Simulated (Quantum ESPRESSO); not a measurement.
# E(M) of MnAu4

Aim: the energy of MnAu4 as a function of the total spin moment of its primitive cell.

Calculated with Quantum ESPRESSO 7.5; PBEsol; plane waves with GBRV 1.5 PBEsol potentials, no spin-orbit coupling.

Most raw output is cut from this account.

## 1. The starting structure

Symmetry: I4/m, No. 87, tetragonal system. The conventional cell has a = 6.531 Å, b = 6.531 Å, c = 4.002 Å, α = 90.00°, β = 90.00°, γ = 90.00°. Nearest to Mn lie 12 Au at 2.86 to 2.93 Å. Nearest to Au lie 9 Au at 2.85 to 2.98 Å and 3 Mn at 2.86 to 2.93 Å. Farther neighbours are not listed.

The cell comes from Materials Project 2023-11-01, a database of computed structures, and need not be the stable phase.

## 2. The free run

pw.in

```
&CONTROL
  calculation = 'scf'
  prefix = 'pwscf'
  outdir = './tmp'
  pseudo_dir = './pseudo'
  disk_io = 'nowf'
/
&SYSTEM
  ibrav = 0
  nat = 5
  ntyp = 2
  ecutwfc = 40
  ecutrho = 280
  nbnd = 41
  occupations = 'smearing'
  smearing = 'fd'
  degauss = 0.00734986
  nspin = 2
  starting_magnetization(1) = 0.2333
  starting_magnetization(2) = 0
/
&ELECTRONS
  conv_thr = 1d-08
  electron_maxstep = 150
  mixing_beta = 0.3
/
ATOMIC_SPECIES
Mn     54.9380 mn_pbesol_v1.5.uspp.F.UPF
Au    196.9666 au_pbesol_v1.uspp.F.UPF
CELL_PARAMETERS bohr
  -6.1704785857    6.1704785857    3.7814528643
   6.1704785857   -6.1704785857    3.7814528643
   6.1704785857    6.1704785857   -3.7814528643
ATOMIC_POSITIONS crystal
Mn      0.0000000000    0.0000000000    0.0000000000
Au      0.6015449600    0.7953882600    0.3969332300
Au      0.7953882600    0.3984550400    0.1938433000
Au      0.2046117400    0.6015449600    0.8061567000
Au      0.3984550400    0.2046117400    0.6030667700
K_POINTS automatic
8 8 8 0 0 0
```

The run is started by

```
$ OMP_NUM_THREADS=1 mpirun -n 4 pw.x -nk 4 -in pw.in > pw.out
```

Run time: 2.4 min. Hardware: 4 MPI ranks of Arm Neoverse V1, shared host; peak memory 0.92 GiB.

Spin moment in the atom's sphere by atom:

```tsv
atom	spin moment in the atom's sphere (μB)
Mn1	4.02
Au2	0.03
Au3	0.03
Au4	0.03
Au5	0.03
```

Read from the output:

* smearing term TS: 0.05161 eV
* magnetization: 4.16 μB
* absolute magnetization: 4.489 μB
* final state: ferromagnetic

## 3. Moment fixed at 0 μB

The two spin channels are filled to separate Fermi energies, so that the total moment meets the target. Half of the up one less the down one is the slope dE/dM.

pw.in: that of step 2 with these lines changed.

```diff
@@ -13,3 +13,3 @@
   ecutrho = 280
-  nbnd = 41
+  nbnd = 42
   occupations = 'smearing'
@@ -18,4 +18,5 @@
   nspin = 2
-  starting_magnetization(1) = 0.2333
+  starting_magnetization(1) = 0.0117
   starting_magnetization(2) = 0
+  tot_magnetization = 0
 /
```

Run time: 4.2 min. Hardware: 4 MPI ranks; peak memory 0.93 GiB; 17 min of CPU time.

Numbers from this step:

```
magnetization                                 : 0 μB
absolute magnetization                        : 0 μB
half the difference of the two Fermi energies : -0.1 meV
largest moment                                : 0 μB
```

## 4. Moment fixed at 0.562 μB

pw.in: that of step 3 with these lines changed.

```diff
@@ -13,3 +13,3 @@
   ecutrho = 280
-  nbnd = 42
+  nbnd = 43
   occupations = 'smearing'
@@ -18,5 +18,5 @@
   nspin = 2
-  starting_magnetization(1) = 0.0117
+  starting_magnetization(1) = 0.0375
   starting_magnetization(2) = 0
-  tot_magnetization = 0
+  tot_magnetization = 0.562
 /
```

Elapsed: 6.2 min, on 4 MPI ranks; peak memory 0.86 GiB; 25 min of CPU time.

Spin moment in the atom's sphere by atom:

```tsv
atom	spin moment in the atom's sphere (μB)
Mn1	0.756
Au2	-0.029
Au3	-0.029
Au4	-0.029
Au5	-0.029
```

This step gave:

```
magnetization                                 : 0.562 μB
absolute magnetization                        : 1.046 μB
half the difference of the two Fermi energies : -225.1 meV
```

## 5. Moment fixed at 1.123 μB

pw.in: that of step 4 with these lines changed.

```diff
@@ -18,5 +18,5 @@
   nspin = 2
-  starting_magnetization(1) = 0.0375
+  starting_magnetization(1) = 0.0749
   starting_magnetization(2) = 0
-  tot_magnetization = 0.562
+  tot_magnetization = 1.123
 /
```

Wall time 9.6 min (4 MPI ranks); peak memory 0.94 GiB.

Residual by cycle:

cycle, log10 residual and a bar from the least value:
```
        1        1.8 ##############################
        7       -1.1 ##################
       12       -3.2 #########
       18       -4.8 ##
       24       -4.9 ##
       29       -4.9 ##
       35       -4.9 ##
       40       -4.9 ##
       46       -4.7 ##
       52       -4.9 ##
       57       -4.8 ##
       63       -5.3
```

The run was cut off at its time limit.

After 63 cycles the residual stands at 4.9e-6.

## 6. A faulty input

One input was spoiled on purpose, to see how the program answers.

pw.in

```
&CONTROL
  calculation = 'scf'
  prefix = 'pwscf'
  outdir = './tmp'
  pseudo_dir = './pseudo'
  disk_io = 'nowf'
/
&SYSTEM
  ibrav = 0
  nat = 5
  ntyp = 2
  encut = 500
  ecutwfc = 40
  ecutrho = 280
  nbnd = 41
  occupations = 'smearing'
  smearing = 'fd'
  degauss = 0.00734986
  nspin = 2
  starting_magnetization(1) = 0.2333
  starting_magnetization(2) = 0
/
&ELECTRONS
  conv_thr = 1d-08
  electron_maxstep = 50
  mixing_beta = 0.3
/
ATOMIC_SPECIES
Mn     54.9380 mn_pbesol_v1.5.uspp.F.UPF
Au    196.9666 au_pbesol_v1.uspp.F.UPF
CELL_PARAMETERS angstrom
  -3.2652766479    3.2652766479    2.0010586799
   3.2652766479   -3.2652766479    2.0010586799
   3.2652766479    3.2652766479   -2.0010586799
ATOMIC_POSITIONS crystal
Mn      0.0000000000    0.0000000000    0.0000000000
Au      0.6015449600    0.7953882600    0.3969332300
Au      0.7953882600    0.3984550400    0.1938433000
Au      0.2046117400    0.6015449600    0.8061567000
Au      0.3984550400    0.2046117400    0.6030667700
K_POINTS automatic
8 8 8 0 0 0
```

Run time: 0.5 s. Hardware: 4 MPI ranks; peak memory 0.05 GiB.

The input was rejected at the start.

The program's message: “read_namelists (1): bad line in namelist &system: " encut = 500" (error could be in the previous line)”

The fault put into the input: a keyword of another program.

## 7. All moments

The runs not shown differ in the target, the start and the number of states alone. The point at 4.16 μB is the free run, entered with slope zero.

Table of energy over the lowest by total spin moment:

```tsv
total spin moment (μB a cell)	energy over the lowest (meV a cell)
0.00	2054
0.56	1986
1.69	1391
2.25	969
2.81	533
3.37	187
3.93	15.1
4.16	0
4.49	32.7
5.05	232
5.62	590
```

dE/dM against total spin moment:

```tsv
total spin moment (μB a cell)	dE/dM (meV/μB)
0.00	-0.0647
0.56	-225
1.69	-691
2.25	-793
2.81	-727
3.37	-475
3.93	-133
4.16	0
4.49	197
5.05	505
5.62	771
```

The largest site moment by total spin moment:

```tsv
total spin moment (μB a cell)	largest site moment (μB)
0.00	2.3e-4
0.56	0.756
1.69	2.37
2.25	2.99
2.81	3.45
3.37	3.75
3.93	3.95
4.16	4.02
4.49	4.11
5.05	4.24
5.62	4.36
```

## 8. Summary of results

```yaml
moment_of_the_free_run: 4.16 μB a cell
energy_at_zero_total_moment: 2054 meV a cell over the lowest
delta_e_delta_m2_from_the_lowest_point_to_4p49_and_to_3p93_mu_b: 296 and 289 meV/μB²
```

At zero total moment the site moments vanish, so the 2054 meV a cell is the energy of forming them. The points show one minimum alone. No converged point was had at 1.123 μB. The cell holds one seeded atom, so opposed orders, which may lie lower, cannot form in it. Energies are free energies at an electronic temperature of 1160 K, which lowers moments and differences where the moments are itinerant.

[Logs and program files are shortened in this print: banners, set-up blocks, solver, clock and traceback lines can be left out without a mark of their own.]

[Logs are printed without paths, hosts, clocks, repeated set-up lines and the standing remarks that a program may print on its own settings, such as how far it seeks lower states.]

[Hosts, paths, dates, database ids (printed as entryN), source tags and the programs' standing remarks are cut or masked in the printed files.]

[Where a cell is said to come from a database of computed structures, the database is the Materials Project.]
